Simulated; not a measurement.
# Charge state −1 of V_O (site 1) in ZnP2O6 (C2/c)

Aim: the structure, spin and electronic states of V_O (site 1) in ZnP2O6 (C2/c) with charge −1. The model is a cell of 72 host atoms with 1 O taken out.

Main program and level: unnamed code; plane-wave PAW DFT, PBEsol and LDA; relaxation and single points of a defect supercell at fixed charge in a uniform background.

Report form: the programs' logs are mostly left out.

## Step 1: The starting structure

The cell holds 71 atoms: 8 Zn, 16 P and 47 O. Its edges and angles: a = 10.196 Å, b = 9.464 Å, c = 13.214 Å, α = 50.2°, β = 61.9°, γ = 84.4°. It derives from ZnP2O6 (space group C2/c). Nearest the centre at fractional (0.479, 0.676, 0.447): P13 at 1.51 Å, Zn6 at 2.04 Å, Zn3 at 2.22 Å, O50 at 2.54 Å, O61 at 2.55 Å, O29 at 2.59 Å, O67 at 2.75 Å, O69 at 2.81 Å. The cell carries charge −1.

The host's dielectric constants go in as inputs: (2.92, 3.00, 2.95) for the electrons alone, principal values (6.01, 7.97, 7.97) with the ions, from a response run on this crystal (DFPT, PBEsol) at that run's own cell.

The cell's shortest repeat is 9.5 Å.

Spin is on, and the cell's moment is fixed at 1 μB.

## Step 2: Geometry, PBEsol

Each atom starts 0.05 Å or so off its site in a random direction. Forces are taken at one point at (¼, ¼, ¼). The cell holds 1 electron more than the neutral one, with a uniform background that keeps it neutral on the whole. The electron count is odd, so at least one spin is unpaired; this run locks the moment at 1 μB.

The input, qm1_M1.relax/input.yaml:

```yaml
crystal:
  lattice:
    - [-1.57311879, 8.88955154, 4.73855647]
    - [8.20324943, 0.0, 4.7203215]
    - [9.77636822, 8.88955154, -0.01823498]
  atoms:
    - { symbol: Zn, position: [0.18413438, 0.06586562, 0.43413438] }
    - { symbol: Zn, position: [0.18413438, 0.06586562, 0.93413438] }
    - { symbol: Zn, position: [0.68413438, 0.56586562, 0.43413438] }
    - { symbol: Zn, position: [0.68413438, 0.56586562, 0.93413438] }
    - { symbol: Zn, position: [0.31586562, 0.43413438, 0.06586562] }
    - { symbol: Zn, position: [0.31586562, 0.43413438, 0.56586562] }
    - { symbol: Zn, position: [0.81586562, 0.93413438, 0.06586562] }
    - { symbol: Zn, position: [0.81586562, 0.93413438, 0.56586562] }
[... 60 atom lines left out ...]
    - { symbol: O, position: [0.30262266, 0.35287178, 0.27052316] }
    - { symbol: O, position: [0.30262266, 0.35287178, 0.77052316] }
    - { symbol: O, position: [0.80262266, 0.85287178, 0.27052316] }
    - { symbol: O, position: [0.80262266, 0.85287178, 0.77052316] }
  supercell: [1, 1, 1]
  defects: [{ vacancy: 44 }]
total_charge: -1
basis:
  ecutwfc: 420
  xc_grid: 2
hamiltonian:
  xc: pbesol
kpoints:
  mp_grid: { grid: [1, 1, 1], shift: [0.25, 0.25, 0.25] }
magnetization:
  spin_polarized: true
  initial_magnetization: 1
  spin_locking: { lock_magnetization: hard }
scf:
  occupations: { method: fixed }
  max_iter: 100
output:
  forces: true
  charged_corrections:
    epsilon: [2.92, 3.0, 2.95]
    static_epsilon: [[6.07, 0.0, -0.33], [0.0, 7.97, 0.0], [-0.33, 0.0, 7.91]]
relax:
  f_tol: 0.02
  max_steps: 80
  random_displacement: { amplitude: 0.05, seed: 1268 }
checkpoint:
  write: "../qm1_M1.relax.run"
  compress: false
  write_wavefunctions: true
  write_every: 100000
```

Started as:

```sh
$ dft run input.yaml --threads 4 --pin off --max-ram 7536MiB --backend cpu --events-out ev --progress --plain --runs-dir out
```

It took 7.5 min on 4 threads of Arm Neoverse V2, shared host; peak memory 2.8 GiB.

The steps of the relaxation (22 of 23):

```tsv
step	energy less that of the first step (eV)	largest force component (eV/Å)
1	0.0000	4.8549
2	-1.6500	3.0269
3	-2.6216	0.5084
4	-2.8697	0.3685
5	-2.9276	0.2541
6	-2.9800	0.2491
7	-2.9924	0.1271
8	-2.9993	0.1907
9	-3.0105	0.0962
10	-3.0238	0.1875
11	-2.9950	0.4419
13	-3.0933	0.3154
14	-3.1257	0.2527
15	-3.0744	0.2603
16	-3.1394	0.2402
17	-3.1510	0.1061
18	-3.1358	0.2710
19	-3.1555	0.0839
20	-3.1553	0.0933
21	-3.1571	0.0440
22	-3.1510	0.1062
23	-3.1577	0.0179
```

Relaxation steps 11, 15, 18, 20, 22 were tried and not accepted.

The atoms that moved most (Å, from the sites as typed, ahead of the random displacement):

```tsv
atom	dx	dy	dz	length
P13	-0.401	-0.108	-0.265	0.493
O29	-0.268	-0.094	-0.198	0.346
O38	-0.028	-0.158	-0.274	0.317
O50	0.161	0.017	0.145	0.217
O59	0.028	-0.214	-0.010	0.216
Zn1	-0.136	0.132	-0.008	0.189
Zn6	0.131	-0.067	0.103	0.180
O28	0.075	-0.104	-0.100	0.162
```

The largest force component ends at 0.0179 eV/Å, within the tolerance of 0.02 eV/Å. The energy fell by 3.16 eV, counted from the randomly displaced start.

The atoms nearest to the centre after the run:

```tsv
atom	distance (Å)
P13	1.080
Zn6	1.925
Zn3	2.315
O29	2.402
O61	2.433
O67	2.691
O50	2.751
O70	2.754
```

## Step 3: Single point on the relaxed structure

Defect states can disperse in a cell of this size, so the energy is taken again at a 2×2×2 shifted mesh, on the relaxed structure. This run also reports how far each state near the gap is spread, and the spin density at the nuclei.

The sampling is now a 2×2×2 shifted mesh.

The input, qm1_M1.point/input.yaml:

```yaml
crystal:
  checkpoint: "../qm1_M1.relax.run"
  host: checkpoint
total_charge: -1
basis:
  ecutwfc: 420
  xc_grid: 2
hamiltonian:
  xc: pbesol
kpoints:
  mp_grid: { grid: [2, 2, 2], shift: [0.5, 0.5, 0.5] }
magnetization:
  spin_polarized: true
  initial_magnetization: 1
  spin_locking: { lock_magnetization: hard }
scf:
  occupations: { method: fermi_dirac, width: 0.01 }
  max_iter: 100
output:
  forces: true
  eigenvalues: true
  charged_corrections:
    epsilon: [2.92, 3.0, 2.95]
    static_epsilon: [[6.07, 0.0, -0.33], [0.0, 7.97, 0.0], [-0.33, 0.0, 7.91]]
    defect_position: [0.479477, 0.676018, 0.447377]
  eigenstates: { localisation: true }
  populations: true
  efg: {}
checkpoint:
  read: "../qm1_M1.relax.run"
  write: "../qm1_M1.point.run"
  compress: false
  write_wavefunctions: false
  write_every: 100000
```

Run time: 2.7 min. Hardware: 4 threads; peak memory 5 GiB; 10 min of CPU time.

Under PBEsol at a 2×2×2 shifted mesh the largest force component on this structure is 0.04 eV/Å.

From eigenstates.tsv, first k-point; energies on the run's zero. The participation number counts the atoms that a state is spread over, of 71; bands count from 0.

```tsv
spin	band	energy (eV)	occupation	participation	largest share on	share
down	223	4.056	1.00	25.4	O29	0.12
down	224	4.106	1.00	23.4	O69	0.09
down	225	4.163	1.00	18.7	O70	0.15
down	226	4.332	1.00	9.3	O70	0.21
down	227	4.626	1.00	8.8	O50	0.25
down	228	4.833	1.00	6.3	O50	0.30
down	229	8.749	0.00	6.0	P13	0.32
down	230	9.534	0.00	56.9	Zn3	0.04
down	231	10.139	0.00	17.0	Zn3	0.15
down	232	10.628	0.00	36.2	P13	0.10
down	233	10.815	0.00	48.4	P13	0.06
up	224	4.087	1.00	23.9	O69	0.09
up	225	4.140	1.00	18.7	O70	0.15
up	226	4.280	1.00	10.2	O70	0.20
up	227	4.514	1.00	10.7	O50	0.19
up	228	4.707	1.00	5.2	O50	0.35
up	229	8.075	1.00	5.3	P13	0.35
up	230	9.496	0.00	58.8	Zn3	0.04
up	231	10.051	0.00	15.8	Zn3	0.15
up	232	10.530	0.00	16.6	P13	0.20
up	233	10.767	0.00	46.0	P13	0.06
up	234	10.839	0.00	48.8	Zn7	0.05
```

Under PBEsol at the first k-point of a 2×2×2 shifted mesh, the highest filled state is spin up, spread over 5 of 71 atoms, and the lowest empty one, 0.67 eV above it, is spin down, spread over 6 of 71 atoms.

Valence electrons by atom (Löwdin), nearest atoms first, with the excess over far atoms of the same element, which can also hold differences between inequivalent host sites (the log counts sites from 0):

```tsv
atom	distance from the centre (Å)	electrons	excess
P13	1.08	4.092	1.256
Zn6	1.92	10.681	0.196
Zn3	2.32	10.498	0.013
O29	2.40	6.869	0.035
O61	2.43	6.699	-0.135
O67	2.69	6.890	0.056
O50	2.75	6.771	-0.063
O70	2.75	6.941	0.106
```

The largest moments in the atoms' spheres: P13 0.08, O50 0.08, Zn6 0.06, O29 0.05, O38 0.03, O69 0.01 μB.

Isotropic hyperfine couplings from the contact spin densities (Fermi contact term with core polarisation, no dipolar part), the largest:

```tsv
atom	isotope	distance from the centre (Å)	contact spin density (e/Å³)	A (MHz)
P13	31P	1.08	3.16	848.7
Zn6	67Zn	1.92	13.8	574.6
O50	17O	2.75	0.840	-75.5
O38	17O	3.20	0.739	-66.4
P17	31P	4.42	0.128	34.5
O33	17O	3.14	0.381	-34.3
O69	17O	2.87	0.333	-29.9
P22	31P	4.00	0.104	28.0
O67	17O	2.69	0.137	-12.3
P24	31P	4.08	0.0394	10.6
```

## Step 4: Single point, LDA

LDA on the same structure is run to see how far the result rests on the functional, though not on the errors that semilocal functionals share; the sampling changes too, to one point at (¼, ¼, ¼), so differences hold both changes.

The sampling is now one point at (¼, ¼, ¼).

The input, qm1_M1.lda/input.yaml:

```yaml
crystal:
  checkpoint: "../qm1_M1.relax.run"
  host: checkpoint
total_charge: -1
basis:
  ecutwfc: 420
  xc_grid: 2
hamiltonian:
  xc: lda
kpoints:
  mp_grid: { grid: [1, 1, 1], shift: [0.25, 0.25, 0.25] }
magnetization:
  spin_polarized: true
  initial_magnetization: 1
  spin_locking: { lock_magnetization: hard }
scf:
  occupations: { method: fermi_dirac, width: 0.01 }
  max_iter: 100
output:
  forces: true
  eigenvalues: true
  charged_corrections:
    epsilon: [2.92, 3.0, 2.95]
    static_epsilon: [[6.07, 0.0, -0.33], [0.0, 7.97, 0.0], [-0.33, 0.0, 7.91]]
    defect_position: [0.479477, 0.676018, 0.447377]
checkpoint:
  write: "../qm1_M1.lda.run"
  compress: false
  write_wavefunctions: false
  write_every: 100000
```

It took 45 s on 4 threads; peak memory 2.6 GiB; 2.9 min of CPU time.

Under LDA at one point at (¼, ¼, ¼) the largest force component on this structure is 0.34 eV/Å, so it isn't at rest in these settings. Filled and empty levels lie 0.50 eV apart, against 0.67 eV under PBEsol at the same k-points.

The largest moments in the atoms' spheres: P13 0.08, O50 0.07, Zn6 0.07, O29 0.05, O38 0.03, O69 0.01 μB.

From the caveats of place-levels on the PBEsol run of this state at a 2×2×2 shifted mesh, each cut to its opening words:

- charge −1 (1 μB): it parts from the run at its places by a charge that spreads by about 1.4 Å along one vector (1.2 Å or more is wide), by its potential at epsilon [2.92, 3, [...]

## Step 5: Results

```
charge                                                                 : −1
total moment                                                           : 1.00 μB, locked in the input
energy gained in the first finished relaxation of this state as set up : 3.16 eV, from the randomly displaced start
largest displacement from the ideal sites (PBEsol)                     : 0.49 Å
atoms nearest to the centre (PBEsol)                                   : P 1.08, Zn 1.92, Zn 2.32, O 2.40, O 2.43, O 2.69, O 2.75 Å
highest filled state at the first k-point                              : spin up, spread over 5 of 71 atoms
lowest empty state at the first k-point                                : 0.67 eV above it, spin down, spread over 6 of 71 atoms
largest contact hyperfine coupling                                     : 849 MHz (31P, P13)
```

**Reading.** At charge −1 the cell relaxes by 3.16 eV from its start (a figure that depends in part on that start) in its first finished relaxation; after the last one (PBEsol) atoms stand up to 0.49 Å from the ideal sites; at the first k-point the highest filled state is spread over 5 of 71 atoms and the lowest empty one lies 0.67 eV above it. place-levels (PBEsol) holds charge −1 at 1 μB, and puts (0/−1) at 5.07 eV above the valence top, with a gap of 4.82 eV. The energy fell by 3.158 eV from the randomly displaced start; against the sites as typed, P13 ends farthest off, by 0.49 Å. Against a neutral run at the same places, place-levels reads the difference in charge as wide (1.41 Å where it is widest against the cell, wide from 1.20 Å); the carrier so read can be that of either run. What this leaves open: PBEsol makes the gap too small and tends to spread out bound carriers.

[Logs are printed without paths, hosts, clocks, repeated set-up lines and the standing remarks that a program may print on its own settings, such as how far it seeks lower states.]

[Hosts, paths, dates, database ids (printed as entryN), source tags and the programs' standing remarks are cut or masked in the printed files.]

[A defect's name tells the site on which it was built; relaxed atoms can leave that site.]

[For some hosts the program warned that the k-mesh of the response run may be too coarse for force constants and the static dielectric constant; such warnings are not shown here.]
